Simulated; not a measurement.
# Zr_Be in BeH2 (Ibam), charge 0

One charge state (0) of a substitutional impurity in BeH2 (Ibam), run in a cell of 72 host atoms with 1 Be taken out and 1 Zr put in.

Method: plane-wave PAW DFT, PBEsol; relaxation and single points of a defect supercell.

### Step 1. Starting point

The cell holds 72 atoms: 23 Be, 1 Zr and 48 H. Its edges and angles: a = 11.554 Å, b = 8.530 Å, c = 9.624 Å, α = 78.8°, β = 46.4°, γ = 54.8°. It derives from BeH2 (space group Ibam). Nearest the centre at fractional (0.125, 0.625, 0.875): Zr5 at 0.00 Å, H33 at 1.44 Å, H37 at 1.44 Å, H65 at 1.44 Å, H28 at 1.44 Å, Be10 at 2.44 Å, Be20 at 2.44 Å, Be13 at 2.44 Å.

The host's dielectric constants go in as inputs: (3.63, 3.74, 3.59) for the electrons alone, (4.37, 5.16, 5.26) with the ions, computed on the host (DFPT, PBEsol).

The cell's shortest repeat is 8.0 Å.

### Step 2. Geometry, PBEsol

Random displacements of about 0.08 Å break the site symmetry at the start, so that the relaxation can reach a distorted minimum if there is one. Forces are taken at the zone centre alone.

File q0.relax/input.yaml:

```yaml
crystal:
  lattice:
    - [0.0, 8.75658327, 7.53734062]
    - [3.99293485, 0.0, 7.53734062]
    - [3.99293485, 8.75658327, 0.0]
  atoms:
    - { symbol: Be, position: [0.125, 0.625, 0.375] }
    - { symbol: Be, position: [0.375, 0.875, 0.625] }
    - { symbol: Be, position: [0.625, 0.125, 0.875] }
    - { symbol: Be, position: [0.875, 0.375, 0.125] }
    - { symbol: Zr, position: [0.125, 0.625, 0.875] }
    - { symbol: Be, position: [0.375, 0.875, 0.125] }
    - { symbol: Be, position: [0.625, 0.125, 0.375] }
    - { symbol: Be, position: [0.875, 0.375, 0.625] }
    - { symbol: Be, position: [0.02468749, 0.47531251, 0.64340648] }
    - { symbol: Be, position: [0.27468749, 0.72531251, 0.89340648] }
    - { symbol: Be, position: [0.52468749, 0.97531251, 0.14340648] }
    - { symbol: Be, position: [0.77468749, 0.22531251, 0.39340648] }
    - { symbol: Be, position: [0.14340648, 0.35659352, 0.02468749] }
    - { symbol: Be, position: [0.39340648, 0.60659352, 0.27468749] }
    - { symbol: Be, position: [0.64340648, 0.85659352, 0.52468749] }
    - { symbol: Be, position: [0.89340648, 0.10659352, 0.77468749] }
    - { symbol: Be, position: [0.10659352, 0.89340648, 0.22531251] }
    - { symbol: Be, position: [0.35659352, 0.14340648, 0.47531251] }
    - { symbol: Be, position: [0.60659352, 0.39340648, 0.72531251] }
    - { symbol: Be, position: [0.85659352, 0.64340648, 0.97531251] }
    - { symbol: Be, position: [0.22531251, 0.77468749, 0.60659352] }
    - { symbol: Be, position: [0.47531251, 0.02468749, 0.85659352] }
    - { symbol: Be, position: [0.72531251, 0.27468749, 0.10659352] }
    - { symbol: Be, position: [0.97531251, 0.52468749, 0.35659352] }
    - { symbol: H, position: [0.16188844, 0.99211204, 0.24855818] }
    - { symbol: H, position: [0.41188844, 0.24211204, 0.49855818] }
    - { symbol: H, position: [0.66188844, 0.49211204, 0.74855818] }
    - { symbol: H, position: [0.91188844, 0.74211204, 0.99855818] }
    - { symbol: H, position: [0.00788796, 0.83811156, 0.40255866] }
    - { symbol: H, position: [0.25788796, 0.08811156, 0.65255866] }
    - { symbol: H, position: [0.50788796, 0.33811156, 0.90255866] }
    - { symbol: H, position: [0.75788796, 0.58811156, 0.15255866] }
    - { symbol: H, position: [0.24855818, 0.59744134, 0.66188844] }
    - { symbol: H, position: [0.49855818, 0.84744134, 0.91188844] }
    - { symbol: H, position: [0.74855818, 0.09744134, 0.16188844] }
    - { symbol: H, position: [0.99855818, 0.34744134, 0.41188844] }
    - { symbol: H, position: [0.09744134, 0.74855818, 0.99211204] }
    - { symbol: H, position: [0.34744134, 0.99855818, 0.24211204] }
    - { symbol: H, position: [0.59744134, 0.24855818, 0.49211204] }
    - { symbol: H, position: [0.84744134, 0.49855818, 0.74211204] }
    - { symbol: H, position: [0.21955135, 0.78044865, 0.46069923] }
    - { symbol: H, position: [0.46955135, 0.03044865, 0.71069923] }
    - { symbol: H, position: [0.71955135, 0.28044865, 0.96069923] }
    - { symbol: H, position: [0.96955135, 0.53044865, 0.21069923] }
    - { symbol: H, position: [0.21069923, 0.28930077, 0.46955135] }
    - { symbol: H, position: [0.46069923, 0.53930077, 0.71955135] }
    - { symbol: H, position: [0.71069923, 0.78930077, 0.96955135] }
    - { symbol: H, position: [0.96069923, 0.03930077, 0.21955135] }
    - { symbol: H, position: [0.03044865, 0.46955135, 0.78930077] }
    - { symbol: H, position: [0.28044865, 0.71955135, 0.03930077] }
    - { symbol: H, position: [0.53044865, 0.96955135, 0.28930077] }
    - { symbol: H, position: [0.78044865, 0.21955135, 0.53930077] }
    - { symbol: H, position: [0.03930077, 0.96069923, 0.78044865] }
    - { symbol: H, position: [0.28930077, 0.21069923, 0.03044865] }
    - { symbol: H, position: [0.53930077, 0.46069923, 0.28044865] }
    - { symbol: H, position: [0.78930077, 0.71069923, 0.53044865] }
    - { symbol: H, position: [0.15255866, 0.50144182, 0.25788796] }
    - { symbol: H, position: [0.40255866, 0.75144182, 0.50788796] }
    - { symbol: H, position: [0.65255866, 0.00144182, 0.75788796] }
    - { symbol: H, position: [0.90255866, 0.25144182, 0.00788796] }
    - { symbol: H, position: [0.00144182, 0.65255866, 0.58811156] }
    - { symbol: H, position: [0.25144182, 0.90255866, 0.83811156] }
    - { symbol: H, position: [0.50144182, 0.15255866, 0.08811156] }
    - { symbol: H, position: [0.75144182, 0.40255866, 0.33811156] }
    - { symbol: H, position: [0.24211204, 0.41188844, 0.84744134] }
    - { symbol: H, position: [0.49211204, 0.66188844, 0.09744134] }
    - { symbol: H, position: [0.74211204, 0.91188844, 0.34744134] }
    - { symbol: H, position: [0.99211204, 0.16188844, 0.59744134] }
    - { symbol: H, position: [0.08811156, 0.25788796, 0.00144182] }
    - { symbol: H, position: [0.33811156, 0.50788796, 0.25144182] }
    - { symbol: H, position: [0.58811156, 0.75788796, 0.50144182] }
    - { symbol: H, position: [0.83811156, 0.00788796, 0.75144182] }
  host:
    repeats: [1, 1, 1]
    atoms:
      - { symbol: Be, position: [0.125, 0.625, 0.375] }
      - { symbol: Be, position: [0.375, 0.875, 0.625] }
      # ... 70 more atoms of the perfect host
basis:
  ecutwfc: 420
  xc_grid: 2
hamiltonian:
  xc: pbesol
  pseudopotentials: { kind: paw, paw: { folder: soft_1 }, xc_functional: pbe }
kpoints:
  mp_grid: { grid: [1, 1, 1] }
scf:
  occupations: { method: fixed }
  max_iter: 80
output:
  forces: true
  charged_corrections:
    epsilon: [3.63, 3.74, 3.59]
    static_epsilon: [4.37, 5.16, 5.26]
    defect_position: [0.125, 0.625, 0.875]
relax:
  f_tol: 0.02
  max_steps: 80
  random_displacement: { amplitude: 0.08, seed: 4195 }
checkpoint:
  write: "../q0.relax.run"
  compress: false
  write_wavefunctions: true
  write_every: 100000
```

Run with:

```bash
dft run input.yaml --threads 4 --pin off --max-ram 15073MiB --backend cpu --events-out ev --progress --plain --runs-dir out
```

Numbers of over 12 decimals in the logs are rounded to 6 here.

The log of the run:

```text
[... repeated set-up lines and file paths are left out, and long positions are rounded to six places ...]
Engine: dft, aarch64-unknown-linux-gnu
Pseudopotentials: kind: paw
Pseudopotential: Be, paw, valence charge 2, recommended cutoff 420 eV (normal), soft_1/Be.paw
Pseudopotential: Zr, paw, valence charge 12, recommended cutoff 420 eV (normal), soft_1/Zr.paw
Pseudopotential: H, paw, valence charge 1, recommended cutoff 420 eV (normal), soft_1/H.paw
Functional definition: PBEsol
  exchange = pbesol_x
  correlation = pbesol_c
Crystal: 72 atoms, lattice volume = 527.078 Å³
Basis set: ecut = 420 eV, 10297 PW (Γ), exchange–correlation on 160×120×144 points (8 copies of the dense FFT grid, shifted against one another)
Bands: 125, of which v1, the nominal top of the filled ones, is band 53 counted from 1 (52 counted from 0)
Symmetry: 1 space group operations
k-points: 1
Non-local potential: Be, projectors of the file, l = 0: 2, l = 1: 2, l = 2: 1
Non-local potential: Zr, projectors of the file, l = 0: 3, l = 1: 2, l = 2: 2, l = 3: 1
Non-local potential: H, projectors of the file, l = 0: 2, l = 1: 1
PAW form: soft (Blöchl's): semilocal exchange-correlation on the pseudo side does not see the compensation charge
PAW frozen core: Be, regenerated for the run's functional, and the local potential with it (the file was generated under x = pbe(κ = 0.804, μ = 0.219515), c = pbe(β = 0.066725))
PAW frozen core: Zr, regenerated for the run's functional, and the local potential with it (the file was generated under x = pbe(κ = 0.804, μ = 0.219515), c = pbe(β = 0.066725))
PAW one-centre angular grid: Be, 110 points (default); XC on 64 Gauss nodes
PAW one-centre angular grid: Zr, 590 points (default); XC on 64 Gauss nodes
PAW one-centre angular grid: H, 110 points (default); XC on 64 Gauss nodes
Initial density: superposition of atomic densities (chi_scale 0.1, normalization cell, long waves kept (reshape's long-wave potential 0.13 eV rms))
Initial wavefunctions: pseudopotential atomic-orbital guess
Functional: x = pbesol(κ = 0.804, μ = 0.123457), c = pbesol(β = 0.046)
SCF iter   1: F=—  HF=-6962.143524 eV  |F-HF|=—  |Δ(HF+E_count)|=         —  Δρ=9.51e-2  dr2=4.80e1  ethr=3.10e-3  ⟨swp⟩=5.0  Hψ=441  notcnv=0  defer=70
preconditioner: auto → Resta (q_TF=auto, 2.088 Å⁻¹)  ε∞=2.7  [insulator: Δε(μ)=0.780 eV  Ē_g=12.459 eV  n_scr=78 (ndim 8)  ℏωp=16.0 eV  f_vac=0.000  ε∞_Penn≈2.7]
SCF iter   2: F=—  HF=-6949.273220 eV  |F-HF|=—  |Δ(HF+E_count)|=    1.29e1  Δρ=4.59e-2  dr2=1.06e1  ethr=3.10e-3  ⟨swp⟩=3.0  Hψ=193  notcnv=0  defer=70
SCF iter   3: F=—  HF=-6945.984312 eV  |F-HF|=—  |Δ(HF+E_count)|=    3.29e0  Δρ=1.37e-2  dr2=1.73e0  ethr=3.10e-3  ⟨swp⟩=2.0  Hψ=189  notcnv=0  defer=68
SCF iter   4: F=—  HF=-6945.684634 eV  |F-HF|=—  |Δ(HF+E_count)|=   3.00e-1  Δρ=5.10e-3  dr2=1.55e-1  ethr=1.63e-3  ⟨swp⟩=2.0  Hψ=185  notcnv=0  defer=70
SCF iter   5: F=—  HF=-6945.682802 eV  |F-HF|=—  |Δ(HF+E_count)|=   1.83e-3  Δρ=1.76e-3  dr2=1.46e-2  ethr=1.46e-4  ⟨swp⟩=2.0  Hψ=135  notcnv=0  defer=70
SCF iter   6: F=—  HF=-6945.692815 eV  |F-HF|=—  |Δ(HF+E_count)|=   1.00e-2  Δρ=4.16e-4  dr2=1.34e-3  ethr=1.38e-5  ⟨swp⟩=3.0  Hψ=98  notcnv=0  defer=70
SCF iter   7: F=—  HF=-6945.693790 eV  |F-HF|=—  |Δ(HF+E_count)|=   9.74e-4  Δρ=1.12e-4  dr2=6.11e-5  ethr=1.26e-6  ⟨swp⟩=2.0  Hψ=100  notcnv=0  defer=70
SCF iter   8: F=-6945.693869 eV  HF=-6945.693867 eV  |F-HF|=1.48e-6  |Δ(HF+E_count)|=   7.74e-5  Δρ=3.30e-5  dr2=7.95e-6  ethr=9.43e-9  ⟨swp⟩=5.0  Hψ=289  notcnv=0
SCF 1 converged in 8 iterations: F = -6945.693869 eV  dr2 = 7.95e-6
  greatest PAW one-centre occupation: 0.998 electrons in one spin orbital (limit 2), on the Zr atom at site 4 (counted from 0), in its partial waves of l = 0
relax step   1: F+E_penalty+E_count = -6945.69386864 eV  Δ(F+E_penalty+E_count) = +0.000e0 eV  max|allowed force component| = 9.550e0 eV/Å  Δτ_max = 0.0000 Å  (8 SCF iters, dr2 threshold 1.00e-5 eV, accepted)
[... the SCF cycles and remarks between the steps are left out from here to the last step ...]
relax step   2: F+E_penalty+E_count = -6952.83689508 eV  Δ(F+E_penalty+E_count) = -7.143e0 eV  max|allowed force component| = 4.141e0 eV/Å  Δτ_max = 0.1962 Å  (6 SCF iters, dr2 threshold 1.00e-4 eV, accepted)
relax step   3: F+E_penalty+E_count = -6956.24638938 eV  Δ(F+E_penalty+E_count) = -3.409e0 eV  max|allowed force component| = 1.266e0 eV/Å  Δτ_max = 0.1948 Å  (6 SCF iters, dr2 threshold 1.00e-4 eV, accepted)
relax step   4: F+E_penalty+E_count = -6957.47709284 eV  Δ(F+E_penalty+E_count) = -1.231e0 eV  max|allowed force component| = 1.949e-1 eV/Å  Δτ_max = 0.1916 Å  (6 SCF iters, dr2 threshold 1.00e-4 eV, accepted)
relax step   5: F+E_penalty+E_count = -6957.67065274 eV  Δ(F+E_penalty+E_count) = -1.936e-1 eV  max|allowed force component| = 1.885e-1 eV/Å  Δτ_max = 0.2000 Å  (7 SCF iters, dr2 threshold 2.37e-6 eV, accepted)
relax step   6: F+E_penalty+E_count = -6957.73555586 eV  Δ(F+E_penalty+E_count) = -6.490e-2 eV  max|allowed force component| = 9.202e-2 eV/Å  Δτ_max = 0.1956 Å  (6 SCF iters, dr2 threshold 2.22e-6 eV, accepted)
relax step   7: F+E_penalty+E_count = -6957.69387879 eV  Δ(F+E_penalty+E_count) = +4.168e-2 eV  max|allowed force component| = 2.601e-1 eV/Å  Δτ_max = 0.1500 Å  (6 SCF iters, dr2 threshold 2.02e-6 eV, rejected (line search))
relax step   8: F+E_penalty+E_count = -6957.75176962 eV  Δ(F+E_penalty+E_count) = -1.621e-2 eV  max|allowed force component| = 3.590e-2 eV/Å  Δτ_max = 0.0750 Å  (7 SCF iters, accepted)
relax step   9: F+E_penalty+E_count = -6957.76165390 eV  Δ(F+E_penalty+E_count) = -9.884e-3 eV  max|allowed force component| = 6.925e-2 eV/Å  Δτ_max = 0.1000 Å  (7 SCF iters, accepted)
relax step  10: F+E_penalty+E_count = -6957.77028393 eV  Δ(F+E_penalty+E_count) = -8.630e-3 eV  max|allowed force component| = 1.184e-1 eV/Å  Δτ_max = 0.0433 Å  (5 SCF iters, dr2 threshold 7.30e-7 eV, accepted)
relax step  11: F+E_penalty+E_count = -6957.80914715 eV  Δ(F+E_penalty+E_count) = -3.886e-2 eV  max|allowed force component| = 2.537e-1 eV/Å  Δτ_max = 0.1901 Å  (6 SCF iters, dr2 threshold 1.40e-5 eV, accepted)
relax step  12: F+E_penalty+E_count = -6957.84535363 eV  Δ(F+E_penalty+E_count) = -3.621e-2 eV  max|allowed force component| = 1.916e-1 eV/Å  Δτ_max = 0.1980 Å  (5 SCF iters, dr2 threshold 6.44e-5 eV, accepted)
relax step  13: F+E_penalty+E_count = -6957.79289628 eV  Δ(F+E_penalty+E_count) = +5.246e-2 eV  max|allowed force component| = 3.165e-1 eV/Å  Δτ_max = 0.2000 Å  (6 SCF iters, dr2 threshold 2.10e-5 eV, rejected (line search))
relax step  14: F+E_penalty+E_count = -6957.88576219 eV  Δ(F+E_penalty+E_count) = -4.041e-2 eV  max|allowed force component| = 6.438e-2 eV/Å  Δτ_max = 0.1000 Å  (8 SCF iters, accepted)
relax step  15: F+E_penalty+E_count = -6957.87686316 eV  Δ(F+E_penalty+E_count) = +8.899e-3 eV  max|allowed force component| = 3.846e-1 eV/Å  Δτ_max = 0.1000 Å  (7 SCF iters, dr2 threshold 4.68e-7 eV, rejected (line search))
relax step  16: F+E_penalty+E_count = -6957.89570978 eV  Δ(F+E_penalty+E_count) = -9.948e-3 eV  max|allowed force component| = 6.752e-2 eV/Å  Δτ_max = 0.0482 Å  (7 SCF iters, accepted)
relax step  17: F+E_penalty+E_count = -6957.89527983 eV  Δ(F+E_penalty+E_count) = +4.299e-4 eV  max|allowed force component| = 4.878e-2 eV/Å  Δτ_max = 0.0416 Å  (6 SCF iters, dr2 threshold 5.14e-7 eV, rejected (line search))
SCF iter   1: F=—  HF=-6957.900024 eV  |F-HF|=—  |Δ(HF+E_count)|=         —  Δρ=1.71e-3  dr2=1.04e-2  ethr=1.02e-4  ⟨swp⟩=4.0  Hψ=220  notcnv=0  defer=70
SCF iter   2: F=—  HF=-6957.898101 eV  |F-HF|=—  |Δ(HF+E_count)|=   1.92e-3  Δρ=8.64e-4  dr2=2.35e-3  ethr=9.83e-6  ⟨swp⟩=2.0  Hψ=134  notcnv=0  defer=70
SCF iter   3: F=—  HF=-6957.897621 eV  |F-HF|=—  |Δ(HF+E_count)|=   4.80e-4  Δρ=8.25e-5  dr2=5.58e-5  ethr=2.21e-6  ⟨swp⟩=2.0  Hψ=106  notcnv=0  defer=67
SCF iter   4: F=—  HF=-6957.897681 eV  |F-HF|=—  |Δ(HF+E_count)|=   5.96e-5  Δρ=2.51e-5  dr2=8.14e-6  ethr=5.26e-8  ⟨swp⟩=2.0  Hψ=110  notcnv=0  defer=67
SCF iter   5: F=—  HF=-6957.897680 eV  |F-HF|=—  |Δ(HF+E_count)|=   8.80e-7  Δρ=9.11e-6  dr2=9.47e-7  ethr=7.68e-9  ⟨swp⟩=2.0  Hψ=111  notcnv=0  defer=67
SCF iter   6: F=-6957.897680 eV  HF=-6957.897680 eV  |F-HF|=3.37e-8  |Δ(HF+E_count)|=   1.87e-8  Δρ=2.92e-6  dr2=6.21e-8  ethr=9.43e-11  ⟨swp⟩=3.0  Hψ=343  notcnv=0
SCF 18 converged in 6 iterations: F = -6957.897680 eV  dr2 = 6.21e-8
relax step  18: F+E_penalty+E_count = -6957.89767971 eV  Δ(F+E_penalty+E_count) = -1.970e-3 eV  max|allowed force component| = 1.101e-2 eV/Å  Δτ_max = 0.0207 Å  (6 SCF iters, accepted)
NSCF: frozen V_eff on 1 k-points
the band table was solved once a step of the walk had ended and its energy, with any forces and stress, was formed, with the checks that follow a solve (823 applications of the Hamiltonian). They found nothing against the state; [...]
SCF converged after 6 iterations
Free energy (F): -6957.897680 eV
Harris-Foulkes:  -6957.897680 eV  (|F-HF|=3.37e-8)
Internal energy: -6957.897680 eV  (E = F + TS)
E sigma→0 (E₀):  -6957.897680 eV
Fermi energy:    2.712629 eV
--- Per-component energies (eV) ---
  E_band       = -505.907603
  E_kinetic    = 1440.219401
  E_local      = -2227.686544  (includes V_loc(G=0)·N_el)
  E_nonlocal   = 195.183603
  E_hartree    = 724.232390
  E_xc         = -1030.480983
  E_vxc        = -1194.912282  (∫ρ·V_xc dr)
  E_paw        = -4241.613291  (= ΣΔE_a)
  E_vpaw       = -167.126664  (= ΣTr[D̂ρ^β])
  E_aug_tail   = -0.049403  (compensation charges beyond the density's cutoff)
  E_ewald      = -1818.087794
  E_core_change = 0.384941  (= ΣΔE_core)
  E_smearing   = -0.000000  (= −TS)
  E_closure    = 0.000000  (closes the sum)
  Σ components = -6957.897680   (vs F -6957.897680, Δ=0.00e0)
--- Forces (eV/Å), atoms counted from 1 ---
  atom   1  Be    -0.00040727     0.00213647    -0.00191427
  atom   2  Be    -0.00183159     0.00286666    -0.00371325
  [... 2 atoms left out ...]
  atom   5  Zr    -0.01100642     0.00099890    -0.00229814
  [... 4 atoms left out ...]
  atom  10  Be     0.00119701    -0.00261013     0.00345445
  [... 2 atoms left out ...]
  atom  13  Be     0.00220851     0.00667919     0.00690901
  [... 6 atoms left out ...]
  atom  20  Be    -0.00210725    -0.00351469    -0.00158298
  atom  21  Be     0.00311331    -0.00241113    -0.00364198
  [... 6 atoms left out ...]
  atom  28  H      0.00314162    -0.00168903     0.00525908
  [... 4 atoms left out ...]
  atom  33  H      0.00463359     0.00328603    -0.00340016
  [... 3 atoms left out ...]
  atom  37  H     -0.00020791     0.00314010     0.00403653
  [... 8 atoms left out ...]
  atom  46  H     -0.00493399    -0.00110354    -0.00195654
  [... 18 atoms left out ...]
  atom  65  H      0.00107110    -0.00211821    -0.00008125
  [... 7 atoms left out ...]
  max |Σ_I F_I| component: 4.05e-5 eV/Å
--- Band table (eV) ---
  k-point 0: bands = ["-46.0139", "-24.3951", "-24.2536", "-23.8889", [... 117 left out ...] "12.7497", "12.8466", "13.1379", "13.1605"]
--- Relaxed structure (18 steps of the walk, 14 accepted, 0 SCFs on fresh bases) ---
  F+E_penalty+E_count = -6957.89767971 eV   max|allowed force component| = 1.101e-2 eV/Å
  atoms:
    - { symbol: Be, position: [0.127784, 0.625758, 0.376537] }
    - { symbol: Be, position: [0.377581, 0.880915, 0.628955] }
    [... 2 atoms left out ...]
    - { symbol: Zr, position: [0.060789, 0.689385, 0.939188] }
    [... 4 atoms left out ...]
    - { symbol: Be, position: [0.266621, 0.758042, 0.913169] }
    [... 2 atoms left out ...]
    - { symbol: Be, position: [0.145765, 0.342494, 0.004642] }
    [... 6 atoms left out ...]
    - { symbol: Be, position: [0.812527, 0.663027, 1.007871] }
    - { symbol: Be, position: [0.257210, 0.754812, 0.592127] }
    [... 6 atoms left out ...]
    - { symbol: H, position: [0.814139, 0.831266, 1.015793] }
    [... 4 atoms left out ...]
    - { symbol: H, position: [0.285196, 0.573993, 0.640996] }
    [... 3 atoms left out ...]
    - { symbol: H, position: [0.088990, 0.765570, 1.081310] }
    [... 8 atoms left out ...]
    - { symbol: H, position: [0.408988, 0.556797, 0.767895] }
    [... 18 atoms left out ...]
    - { symbol: H, position: [0.250196, 0.391277, 0.823879] }
    [... 7 atoms left out ...]
```

It took 34 s on 4 threads of Arm Neoverse V1, shared host; peak memory 0.65 GiB; 2 min of CPU time.

Relaxation path:

```tsv
step	energy less that of the first step (eV)	largest force component (eV/Å)
1	0.0000	9.5497
2	-7.1430	4.1409
3	-10.5525	1.2657
4	-11.7832	0.1949
5	-11.9768	0.1885
6	-12.0417	0.0920
7	-12.0000	0.2601
8	-12.0579	0.0359
9	-12.0678	0.0693
10	-12.0764	0.1184
11	-12.1153	0.2537
12	-12.1515	0.1916
13	-12.0990	0.3165
14	-12.1919	0.0644
15	-12.1830	0.3846
16	-12.2018	0.0675
17	-12.2014	0.0488
18	-12.2038	0.0110
```

Relaxation steps 7, 13, 15, 17 were tried and not accepted.

The atoms that moved most (Å, from the sites as typed, ahead of the random displacement, the mean shift of all atoms taken out):

```tsv
atom	dx	dy	dz	length
H37	0.429	0.707	0.063	0.830
H28	0.430	-0.705	-0.066	0.829
Zr5	0.519	0.000	0.000	0.519
H53	-0.191	0.013	-0.409	0.452
H44	-0.190	-0.014	0.408	0.451
H50	0.053	0.154	0.392	0.425
H47	0.052	-0.153	-0.392	0.424
H32	0.030	-0.235	-0.313	0.392
```

The largest force component ends at 0.0110 eV/Å, within the tolerance of 0.02 eV/Å. The energy fell by 12.20 eV, counted from the randomly displaced start.

Neighbours of Zr5 at the end:

```tsv
atom	distance (Å)
H28	1.898
H37	1.898
H65	1.954
H33	1.954
H53	2.166
H44	2.166
H35	2.502
H67	2.506
H49	2.550
H46	2.552
```

(Continued in part 2 of 2.)

[Logs are printed without paths, hosts, clocks, repeated set-up lines and the standing remarks that a program may print on its own settings, such as how far it seeks lower states.]

[Hosts, paths, dates, database ids (printed as entryN), source tags and the programs' standing remarks are cut or masked in the printed files.]

[A defect's name tells the site on which it was built; relaxed atoms can leave that site.]

[For some hosts the program warned that the k-mesh of the response run may be too coarse for force constants and the static dielectric constant; such warnings are not shown here.]
